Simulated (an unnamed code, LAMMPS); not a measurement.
**What do other settings change for amorphous Hg32S25Se7 (64 atoms)?**

Density of this cell: 7.29 g/cm³. The cell holds 64 atoms: 32 Hg, 25 S and 7 Se. Cell: a = 12.097 Å, b = 12.097 Å, c = 12.097 Å, α = 90.0°, β = 90.0°, γ = 90.0°. 64 atoms (32 Hg, 25 S, 7 Se) placed at random at 7.29 g/cm³, melted at 2500 K for 10 ps at fixed volume with the Stillinger-Weber II-VI potential (Zhou et al., Phys. Rev. B 88, 085309 (2013)). Quenched from 2500 K to 300 K at 5 K/ps and fixed volume, held 5 ps.

Geometry: as built.

Reference run: Kohn-Sham DFT, PBE, PAW (set soft_2), plane waves (unnamed code), cutoff 420 eV, Γ point, gaussian smearing of 0.025 eV.

- r.m.s. force component: 0.4146 eV/Å
- pressure: 0.3334 GPa
- gap (highest filled to lowest empty level): 0.0458 eV
- SCF cycles: 14
- time: 22 s on 8 threads of Arm Neoverse V2, shared host

In doubt: the hybrid run may have settled on a false gap or state (in some of the runs), so the values of those runs are not to be relied on; a hybrid run on one k-point (in some of the runs), which bears on gaps, levels and energies.

**Question.** The same geometry is run again with each of these changes. How far do the results move, and how long does each run take?
- functional HSE06
- functional r2SCAN (500 eV)
- functional LDA
- functional PBEsol

Each row is set against the plane-wave reference (Kohn-Sham DFT, PBE, PAW (set soft_2), plane waves; r.m.s. force component 0.415 eV/Å). Times are for 8 threads of Arm Neoverse V2, shared host. The reference's time includes grids, which some other runs skip.

```
                       run  Δ force, r.m.s. (meV/Å)  share of r.m.s. force (%)  Δ pressure (GPa)  cycles    time  host memory (GiB)
                 reference                        -                          -                 -      14    22 s                2.7
          functional HSE06                      202                       48.7             -1.77      92  15 min                6.9
functional r2SCAN (500 eV)                     89.3                       21.5             -1.56      15    48 s                5.3
            functional LDA                     91.9                       22.2             -4.71      14    20 s                2.6
         functional PBEsol                     58.0                       14.0             -2.98      14    21 s                2.7
```

Among the changes of functional, dispersion, potentials or spin set against this reference that can be judged, functional LDA moves the forces most, by 92 meV/Å r.m.s. (22 %). Left aside, for changing more than the model or being in doubt: functional HSE06 (202 meV/Å). 

[Logs are printed without paths, hosts, clocks, repeated set-up lines and the standing remarks that a program may print on its own settings, such as how far it seeks lower states.]

[Hosts, paths, dates, database ids (printed as entryN), source tags and the programs' standing remarks are cut or masked in the printed files.]
